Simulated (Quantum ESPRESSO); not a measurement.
# Bands by layer and vacuum level of the (110) face of bcc K (4-atom slab), part 6 of 6

Wanted: the bands by layer, the work function or ionisation potential, and valence spectra of the (110) face of bcc K (4-atom slab).

Quantum ESPRESSO 7.5; DFT, PBEsol, plane waves, ultrasoft GBRV pseudopotentials, scalar-relativistic.

So far, work function, upper face (eV): step 4 (planar potential and vacuum level) 2.42; step 8 (other settings: planar potential: ecutrho = 480.0) 2.41.

### Step 9. Projected DOS and spectra: ecutrho = 480.0

Level of this step: DFT, PBEsol, plane waves, ultrasoft GBRV pseudopotentials, scalar-relativistic; changed: ecutrho = 480.0 (Quantum ESPRESSO).

projwfc.x splits the states by atom and shell, which the spectra need, since each shell has its own cross section.

The input, projwfc.in:

```
&projwfc
  prefix = 'pes'
  outdir = './tmp'
  filpdos = 'pes'
  ngauss = 0
  degauss = 0.01102
  DeltaE = 0.05
  Emin = -29.71
  Emax = 12.29
/
```

Launch:

```console
> OMP_NUM_THREADS=1 mpirun -n 4 projwfc.x -in projwfc.in > projwfc.out
```

The log of the run:

```text
[banner, memory and clock lines left out]
Program PROJWFC v.7.5 starts

          URL

     ./tmp/pes.save/

     IMPORTANT: XC functional enforced from input :
     Exchange-correlation= PBESOL
                           (   1   4  10   8   0   0   0)
     Any further DFT definition will be discarded
     Please, verify this is what you really want

     Gaussian broadening (read from input): ngauss,degauss=   0    0.011020

     Calling projwave ....
     one sub-group per band group will be used

     linear algebra parallelized on   4 procs

  Problem Sizes
  natomwfc =           32
  nx       =           16
  nbnd     =           34
  nkstot   =          100
  npwx     =         3394
  nkb      =           72

     Atomic states used for projection
     (read from pseudopotential files):

     state #   1: atom   1 (K  ), wfc  1 (l=0 m= 1)
     state #   2: atom   1 (K  ), wfc  2 (l=1 m= 1)
     state #   3: atom   1 (K  ), wfc  2 (l=1 m= 2)
     state #   4: atom   1 (K  ), wfc  2 (l=1 m= 3)
     state #   5: atom   1 (K  ), wfc  3 (l=0 m= 1)
     state #   6: atom   1 (K  ), wfc  4 (l=1 m= 1)
     state #   7: atom   1 (K  ), wfc  4 (l=1 m= 2)
     state #   8: atom   1 (K  ), wfc  4 (l=1 m= 3)
     state #   9: atom   2 (K  ), wfc  1 (l=0 m= 1)
     state #  10: atom   2 (K  ), wfc  2 (l=1 m= 1)
     state #  11: atom   2 (K  ), wfc  2 (l=1 m= 2)
     state #  12: atom   2 (K  ), wfc  2 (l=1 m= 3)
     state #  13: atom   2 (K  ), wfc  3 (l=0 m= 1)
     state #  14: atom   2 (K  ), wfc  4 (l=1 m= 1)
     state #  15: atom   2 (K  ), wfc  4 (l=1 m= 2)
     state #  16: atom   2 (K  ), wfc  4 (l=1 m= 3)
[...]
state #  25: atom   4 (K  ), wfc  1 (l=0 m= 1)
     state #  26: atom   4 (K  ), wfc  2 (l=1 m= 1)
     state #  27: atom   4 (K  ), wfc  2 (l=1 m= 2)
     state #  28: atom   4 (K  ), wfc  2 (l=1 m= 3)
     state #  29: atom   4 (K  ), wfc  3 (l=0 m= 1)
     state #  30: atom   4 (K  ), wfc  4 (l=1 m= 1)
     state #  31: atom   4 (K  ), wfc  4 (l=1 m= 2)
     state #  32: atom   4 (K  ), wfc  4 (l=1 m= 3)

 k =   0.0000000000  0.0000000000  0.0000000000
==== e(   1) =   -31.90476 eV ====
     psi = 0.490*[#   1]+0.490*[#  25]+0.006*[#  14]+0.006*[#  22]+0.002*[#  13]
          +0.002*[#  21]+0.001*[#   5]+0.001*[#  29]
    |psi|^2 = 1.000
==== e(   2) =   -31.90476 eV ====
     psi = 0.489*[#   1]+0.489*[#  25]+0.009*[#  14]+0.009*[#  22]+0.001*[#   5]
          +0.001*[#  29]
    |psi|^2 = 1.000
==== e(   3) =   -31.68242 eV ====
     psi = 0.482*[#   9]+0.482*[#  17]+0.007*[#   6]+0.007*[#  14]+0.007*[#  22]
          +0.007*[#  30]+0.002*[#  13]+0.002*[#  21]+0.002*[#   5]+0.002*[#  29]

    |psi|^2 = 1.000
==== e(   4) =   -31.67999 eV ====
     psi = 0.488*[#   9]+0.488*[#  17]+0.008*[#  14]+0.008*[#  22]+0.004*[#   6]
          +0.004*[#  30]
    |psi|^2 = 1.000
==== e(   5) =   -15.45700 eV ====
     psi = 0.491*[#   2]+0.491*[#  26]+0.003*[#  10]+0.003*[#  14]+0.003*[#  18]
          +0.003*[#  22]+0.001*[#  13]+0.001*[#  21]
    |psi|^2 = 1.000
==== e(   6) =   -15.45691 eV ====
     psi = 0.492*[#   2]+0.492*[#  26]+0.003*[#  14]+0.003*[#  22]+0.003*[#  10]
          +0.003*[#  18]
    |psi|^2 = 1.000
==== e(   7) =   -15.40755 eV ====
     psi = 0.324*[#   4]+0.324*[#  28]+0.162*[#   3]+0.162*[#  27]+0.009*[#   8]
          +0.009*[#  32]+0.005*[#   7]+0.005*[#  31]
    |psi|^2 = 1.000
==== e(   8) =   -15.40741 eV ====
     psi = 0.324*[#   4]+0.324*[#  28]+0.162*[#   3]+0.162*[#  27]+0.009*[#   8]
          +0.009*[#  32]+0.005*[#   7]+0.005*[#  31]
    |psi|^2 = 1.000
==== e(   9) =   -15.40158 eV ====
     psi = 0.326*[#   3]+0.326*[#  27]+0.163*[#   4]+0.163*[#  28]+0.007*[#   7]
          +0.007*[#  31]+0.004*[#   8]+0.004*[#  32]
    |psi|^2 = 1.000
==== e(  10) =   -15.40152 eV ====
     psi = 0.326*[#   3]+0.326*[#  27]+0.163*[#   4]+0.163*[#  28]+0.007*[#   7]
          +0.007*[#  31]+0.004*[#   8]+0.004*[#  32]
    |psi|^2 = 1.000
==== e(  11) =   -15.23691 eV ====
     psi = 0.488*[#  10]+0.488*[#  18]+0.004*[#  14]+0.004*[#  22]+0.004*[#   2]
          +0.004*[#  26]+0.002*[#   6]+0.002*[#  30]+0.001*[#  13]+0.001*[#  21]

    |psi|^2 = 1.000
==== e(  12) =   -15.20517 eV ====
     psi = 0.325*[#  12]+0.325*[#  20]+0.162*[#  11]+0.162*[#  19]+0.008*[#  16]
          +0.008*[#  24]+0.004*[#  15]+0.004*[#  23]
    |psi|^2 = 1.000
==== e(  13) =   -15.19906 eV ====
     psi = 0.488*[#  10]+0.488*[#  18]+0.003*[#   6]+0.003*[#  30]+0.003*[#  14]
          +0.003*[#  22]+0.003*[#   2]+0.003*[#  26]+0.002*[#   5]+0.002*[#  29]
          +0.001*[#  13]+0.001*[#  21]
    |psi|^2 = 1.000
==== e(  14) =   -15.19255 eV ====
     psi = 0.323*[#  12]+0.323*[#  20]+0.162*[#  11]+0.162*[#  19]+0.010*[#  16]
          +0.010*[#  24]+0.005*[#  15]+0.005*[#  23]
    |psi|^2 = 1.000
==== e(  15) =   -15.18581 eV ====
     psi = 0.324*[#  11]+0.324*[#  19]+0.162*[#  12]+0.162*[#  20]+0.009*[#  15]
          +0.009*[#  23]+0.004*[#  16]+0.004*[#  24]
    |psi|^2 = 1.000
==== e(  16) =   -15.18576 eV ====
     psi = 0.328*[#  11]+0.328*[#  19]+0.164*[#  12]+0.164*[#  20]+0.006*[#  15]
          +0.006*[#  23]+0.003*[#  16]+0.003*[#  24]
    |psi|^2 = 1.000
[...]
+0.019*[#  30]+0.007*[#   9]+0.007*[#  17]+0.003*[#  14]+0.003*[#  22]
          +0.002*[#   1]+0.002*[#  25]
[...]
+0.095*[#  21]+0.006*[#   1]+0.006*[#  25]+0.004*[#   6]+0.004*[#  30]
          +0.003*[#   9]+0.003*[#  17]+0.001*[#  10]+0.001*[#  18]
[...]
+0.065*[#  21]+0.035*[#   6]+0.035*[#  30]+0.003*[#   1]+0.003*[#  25]
          +0.003*[#  10]+0.003*[#  18]+0.003*[#   9]+0.003*[#  17]
[...]
+0.121*[#  29]+0.011*[#  14]+0.011*[#  22]+0.002*[#   2]+0.002*[#  26]
          +0.002*[#   9]+0.002*[#  17]
[...]
+0.006*[#  18]+0.005*[#   5]+0.005*[#  29]+0.003*[#  13]+0.003*[#  21]
          +0.002*[#   2]+0.002*[#  26]
[...]
+0.020*[#  29]+0.003*[#   9]+0.003*[#  17]+0.001*[#  10]+0.001*[#  18]

[...]
+0.046*[#  21]+0.016*[#   6]+0.016*[#  30]+0.004*[#   9]+0.004*[#  17]
          +0.002*[#   1]+0.002*[#  25]+0.002*[#   2]+0.002*[#  26]
[...]
+0.018*[#  21]+0.006*[#   5]+0.006*[#  29]+0.002*[#   9]+0.002*[#  17]

[...]
+0.015*[#  29]+0.002*[#   1]+0.002*[#   9]+0.002*[#  25]+0.002*[#  10]
          +0.002*[#  17]+0.002*[#  18]+0.001*[#   2]+0.001*[#  26]
[...]
psi = 0.003*[#   5]+0.003*[#  29]+0.002*[#  14]+0.002*[#  22]
[...]
psi = 0.001*[#   8]+0.001*[#  32]
[...]
+0.002*[#   8]+0.002*[#  32]
[...]
k =   0.0000000000  0.1515228886  0.0000000000
[...]
+0.006*[#  22]
[...]
+0.006*[#  22]
[...]
+0.003*[#  18]
[...]
+0.002*[#  18]
[...]
+0.001*[#  28]
[...]
+0.001*[#  11]+0.001*[#  13]+0.001*[#  19]+0.001*[#  21]
[...]
+0.002*[#  16]+0.002*[#  24]+0.001*[#   2]+0.001*[#  26]
[...]
+0.001*[#  13]+0.001*[#  21]+0.001*[#   8]+0.001*[#  32]
[...]
+0.001*[#   9]+0.001*[#  17]+0.001*[#  14]+0.001*[#  22]
[...]
+0.001*[#  10]+0.001*[#  18]
[...]
+0.002*[#   7]+0.002*[#  31]
[...]
+0.004*[#  14]+0.004*[#  22]+0.004*[#  15]+0.004*[#  23]
[...]
k =   0.0000000000  0.2272843329  0.0000000000
[...]
+0.002*[#  21]+0.001*[#  24]+0.001*[#   2]+0.001*[#  26]
[...]
+0.001*[#   6]+0.001*[#  30]
[...]
+0.001*[#   2]+0.001*[#  26]+0.001*[#  16]+0.001*[#  24]
[...]
+0.004*[#   5]+0.004*[#  29]+0.002*[#  15]+0.002*[#  23]
[...]
+0.004*[#   5]+0.004*[#  29]+0.002*[#   2]+0.002*[#  26]
[...]
+0.003*[#   1]+0.003*[#  25]+0.001*[#   7]+0.001*[#  31]
[...]
+0.003*[#   9]+0.003*[#  17]+0.002*[#  14]+0.002*[#  22]
[...]
+0.001*[#  15]+0.001*[#  23]
[...]
k =   0.0000000000  0.3030457772  0.0000000000
[...]
+0.001*[#  21]+0.001*[#  32]
[...]
+0.001*[#  24]+0.001*[#  28]
[...]
k =   0.0000000000  0.3788072215  0.0000000000
[...]
k =   0.0000000000  0.4545686657  0.0000000000
[...]
psi = 0.496*[#   9]+0.496*[#  17]+0.002*[#   8]+0.002*[#  32]
[...]
k =   0.0000000000 -0.5303301100  0.0000000000
[...]
psi = 0.497*[#   1]+0.497*[#  25]+0.002*[#  16]+0.002*[#  24]
[...]
psi = 0.497*[#   1]+0.497*[#  25]+0.002*[#  16]+0.002*[#  24]
[...]
k =   0.0714285714  0.1010152337  0.0000000000
[...]
k =   0.0714285714  0.1767766780  0.0000000000
[...]
k =   0.0714285714  0.2525381222  0.0000000000
[...]
psi = 0.496*[#   4]+0.496*[#  28]+0.002*[#   5]+0.002*[#  29]
[...]
psi = 0.496*[#   4]+0.496*[#  28]+0.001*[#   5]+0.001*[#  29]
[...]
psi = 0.493*[#   3]+0.493*[#  27]+0.006*[#   7]+0.006*[#  31]
[...]
psi = 0.493*[#   3]+0.493*[#  27]+0.006*[#   7]+0.006*[#  31]
[...]
k =   0.0714285714  0.3282995665  0.0000000000
[...]
[... cut ...]
[...]
psi = 0.360*[#  12]+0.360*[#  20]+0.136*[#  10]+0.136*[#  18]
[...]
+0.001*[#   1]+0.001*[#  25]
[...]
+0.001*[#  10]+0.001*[#  18]
[...]
+0.003*[#  15]+0.003*[#  23]
[...]
+0.010*[#   6]+0.010*[#  30]+0.009*[#   7]+0.009*[#  31]
[...]
+0.002*[#   7]+0.002*[#  31]
[...]
+0.003*[#  15]+0.003*[#  23]+0.002*[#   6]+0.002*[#  30]
[...]
+0.003*[#  22]+0.003*[#  30]+0.001*[#   5]+0.001*[#  29]
[...]
k =   0.4285714286  0.3788070691  0.0000000000
[...]
+0.002*[#  29]+0.001*[#  15]
[...]
+0.001*[#   7]+0.001*[#  31]
[...]
psi = 0.496*[#   2]+0.496*[#  26]+0.002*[#  15]+0.002*[#  23]
[...]
psi = 0.496*[#   2]+0.496*[#  26]+0.001*[#  15]+0.001*[#  23]
[...]
psi = 0.497*[#   4]+0.497*[#  28]
[...]
psi = 0.497*[#   4]+0.497*[#  28]
[...]
+0.001*[#  25]+0.001*[#  27]
[...]
+0.002*[#  32]
[...]
+0.001*[#  32]
[...]
+0.004*[#  16]+0.004*[#  24]+0.003*[#   7]+0.003*[#  31]
[...]
+0.001*[#  31]
[...]
+0.005*[#   7]+0.005*[#  31]+0.004*[#  16]+0.004*[#  24]
[...]
+0.002*[#  16]+0.002*[#  24]+0.002*[#  14]+0.002*[#  22]
[...]
+0.003*[#  15]+0.003*[#  23]+0.002*[#  16]+0.002*[#  24]
[...]
k =   0.4285714286  0.4545685134  0.0000000000
[...]
+0.003*[#  32]+0.001*[#  16]+0.001*[#  24]
[...]
+0.003*[#  32]+0.001*[#  16]+0.001*[#  24]
[...]
+0.001*[#  23]+0.001*[#   8]+0.001*[#  32]
[...]
+0.006*[#  21]+0.001*[#   6]+0.001*[#  30]
[...]
+0.003*[#  31]
[...]
+0.003*[#  31]
[...]
psi = 0.496*[#   2]+0.496*[#  26]+0.001*[#  15]+0.001*[#  23]
[...]
psi = 0.496*[#   2]+0.496*[#  26]
[...]
psi = 0.481*[#   4]+0.481*[#  28]+0.017*[#   3]+0.017*[#  27]
[...]
psi = 0.480*[#   4]+0.480*[#  28]+0.017*[#   3]+0.017*[#  27]
[...]
+0.010*[#  20]+0.004*[#  15]+0.004*[#  23]
[...]
+0.001*[#   6]+0.001*[#  30]
[...]
psi = 0.294*[#  12]+0.294*[#  20]+0.203*[#  10]+0.203*[#  18]
[...]
psi = 0.434*[#  12]+0.434*[#  20]+0.037*[#  11]+0.037*[#  19]+0.026*[#  10]
          +0.026*[#  18]
    |psi|^2 = 1.000
==== e(  15) =   -15.20848 eV ====
     psi = 0.269*[#  10]+0.269*[#  18]+0.193*[#  12]+0.193*[#  20]+0.032*[#  11]
[...]
|psi|^2 = 1.000
==== e(  16) =   -15.19877 eV ====
     psi = 0.447*[#  10]+0.447*[#  18]+0.037*[#  12]+0.037*[#  20]+0.010*[#  11]
          +0.010*[#  19]+0.002*[#  14]+0.002*[#  22]
    |psi|^2 = 1.000
==== e(  17) =     0.73363 eV ====
     psi = 0.255*[#  15]+0.255*[#  23]+0.094*[#  13]+0.094*[#  21]+0.089*[#   7]
[...]
+0.004*[#  11]+0.004*[#  19]+0.002*[#  16]+0.002*[#  24]+0.001*[#   3]
          +0.001*[#  27]
    |psi|^2 = 0.965
==== e(  18) =     1.02264 eV ====
     psi = 0.223*[#   7]+0.223*[#  31]+0.132*[#  16]+0.132*[#  24]+0.069*[#  13]
          +0.069*[#  21]+0.017*[#   8]+0.017*[#  32]+0.012*[#  14]+0.012*[#  22]
          +0.011*[#   5]+0.011*[#  29]+0.003*[#   3]+0.003*[#  27]+0.002*[#   9]
          +0.002*[#  17]+0.002*[#  15]+0.002*[#  23]
    |psi|^2 = 0.942
==== e(  19) =     1.03996 eV ====
     psi = 0.231*[#  15]+0.231*[#  23]+0.074*[#   5]+0.074*[#  29]+0.050*[#  16]
          +0.050*[#  24]+0.045*[#   8]+0.045*[#  32]+0.037*[#   7]+0.037*[#  31]
          +0.017*[#  14]+0.017*[#  22]+0.015*[#   6]+0.015*[#  30]+0.003*[#  11]
          +0.003*[#  19]
    |psi|^2 = 0.951
==== e(  20) =     1.30667 eV ====
     psi = 0.143*[#   7]+0.143*[#  31]+0.125*[#   8]+0.125*[#  32]+0.059*[#  15]
          +0.059*[#  23]+0.051*[#  16]+0.051*[#  24]+0.046*[#  14]+0.046*[#  22]
          +0.017*[#   5]+0.017*[#  29]+0.011*[#  13]+0.011*[#  21]+0.010*[#   6]
          +0.010*[#  30]+0.001*[#   3]+0.001*[#  27]
    |psi|^2 = 0.932
==== e(  21) =     1.56379 eV ====
     psi = 0.124*[#   7]+0.124*[#  31]+0.085*[#   5]+0.085*[#  29]+0.073*[#   8]
          +0.073*[#  32]+0.057*[#  16]+0.057*[#  24]+0.038*[#  14]+0.038*[#  22]
          +0.033*[#  13]+0.033*[#  21]+0.029*[#  15]+0.029*[#  23]
    |psi|^2 = 0.881
==== e(  22) =     1.76044 eV ====
     psi = 0.221*[#   8]+
```

Elapsed: 4 s, on 4 MPI ranks of Arm Neoverse V1, shared host.

This step gave:

- share of occupied states in no projected shell: 0.0014 of the occupied states in the window
- DOS at the Fermi level: 3.323 states/eV/cell

Simulated valence spectra by photon energy, shown to 13 eV, since a deeper line would dwarf them at some energies; the 100 % can be that line's tail at the edge; this run's widths, added to any smearing of the DOS itself: Gaussian 0.35 eV, Lorentzian 0.2 eV plus 0.05 an eV of depth. The intensity by binding energy, zero at the Fermi level; values in % of the maximum within 13 eV:

| binding energy (eV) | 21.2 eV | 100 eV | 150 eV | 1486.7 eV | 5950 eV |
| --- | --- | --- | --- | --- | --- |
| -1.0 | 2.76 | 3.12 | 2.98 | 3.41 | 4.72 |
| -0.5 | 7.68 | 4.28 | 3.93 | 5.13 | 9.59 |
| 0.0 | 63.3 | 15.9 | 13.1 | 22.9 | 62.8 |
| 0.5 | 99.6 | 23.2 | 18.8 | 34.8 | 99.8 |
| 1.0 | 89.9 | 20.7 | 16.8 | 32.4 | 95.0 |
| 1.5 | 68.2 | 16.0 | 13.1 | 26.1 | 77.2 |
| 2.0 | 32.6 | 9.40 | 8.11 | 14.8 | 40.5 |
| 2.5 | 6.79 | 5.30 | 5.01 | 6.33 | 10.8 |
| 3.0 | 2.47 | 4.89 | 4.77 | 5.20 | 6.13 |
| 3.5 | 1.39 | 5.07 | 4.99 | 5.20 | 5.22 |
| 4.0 | 0.912 | 5.41 | 5.35 | 5.46 | 5.02 |
| 4.5 | 0.650 | 5.84 | 5.79 | 5.85 | 5.11 |
| 5.0 | 0.488 | 6.36 | 6.31 | 6.34 | 5.36 |
| 5.5 | 0.381 | 6.97 | 6.93 | 6.93 | 5.73 |
| 6.0 | 0.306 | 7.69 | 7.65 | 7.63 | 6.22 |
| 6.5 | 0.252 | 8.54 | 8.50 | 8.46 | 6.83 |
| 7.0 | 0.211 | 9.54 | 9.50 | 9.45 | 7.57 |
| 7.5 | 0.179 | 10.7 | 10.7 | 10.6 | 8.46 |
| 8.0 | 0.154 | 12.2 | 12.1 | 12.0 | 9.56 |
| 8.5 | 0.134 | 13.9 | 13.9 | 13.8 | 10.9 |
| 9.0 | 0.118 | 16.1 | 16.0 | 15.9 | 12.6 |
| 9.5 | 0.104 | 18.8 | 18.7 | 18.6 | 14.7 |
| 10.0 | 0.0927 | 22.3 | 22.2 | 22.1 | 17.4 |
| 10.5 | 0.0831 | 26.8 | 26.7 | 26.6 | 20.9 |
| 11.0 | 0.0750 | 32.8 | 32.8 | 32.6 | 25.6 |
| 11.5 | - | 41.2 | 41.1 | 40.9 | 32.1 |
| 12.0 | - | 53.2 | 53.1 | 52.9 | 41.5 |
| 12.5 | - | 71.3 | 71.2 | 71.1 | 55.8 |

Spectra as before, but with a recipe of its own (widths, and in some runs the light), which changes peak heights and what is resolved: Gaussian 0.35 eV, Lorentzian 0.2 eV plus 0.05 times the binding energy, linear light, analyser at 0°, emission 30° from the normal, Fermi edge at 300 K; some photon energies differ too.

The two runs compared:

| quantity | this run | base run | difference |
| --- | --- | --- | --- |
| DOS at the Fermi level (states/eV/cell) | 3.3226 | 3.3224 | 2.0e-4 |

### Step 10. Results

| Property | Result |
| --- | --- |
| work function | 2.42 eV |

**Reading.** The Fermi level of the (110) face of bcc K (4-atom slab) lies 2.42 eV below the vacuum. At 21.2 eV the valence spectrum has its highest listed peaks within 10.8 eV at 0.2 eV (K 4s) and 0.6 eV (K 4s). At 1486.7 eV the valence spectrum has its highest listed peaks within 13 eV at 0.2 eV (K 4s) and 0.6 eV (K 4s), and the deeper K 3p line at 15.6 eV is higher still (without the spin–orbit splitting that a measurement shows). The shell named is the one with most of the intensity, cross sections included, not always the one with most states there. Small or evenly spaced maxima in the DOS and spectra can be ripples of the k-mesh or the slab's few quantum-well levels. The slab's own atoms span 11.1 Å, so bulk bands appear as a few quantum-well levels, and states of the two faces can mix.

[Logs are printed without paths, hosts, clocks, repeated set-up lines and the standing remarks that a program may print on its own settings, such as how far it seeks lower states.]

[Hosts, paths, dates, database ids (printed as entryN), source tags and the programs' standing remarks are cut or masked in the printed files.]

[Maps of the electrostatic potential energy from the unnamed code leave out the sawtooth potential of an applied field or a dipole correction, so their vacuum need not be flat; work functions include it.]
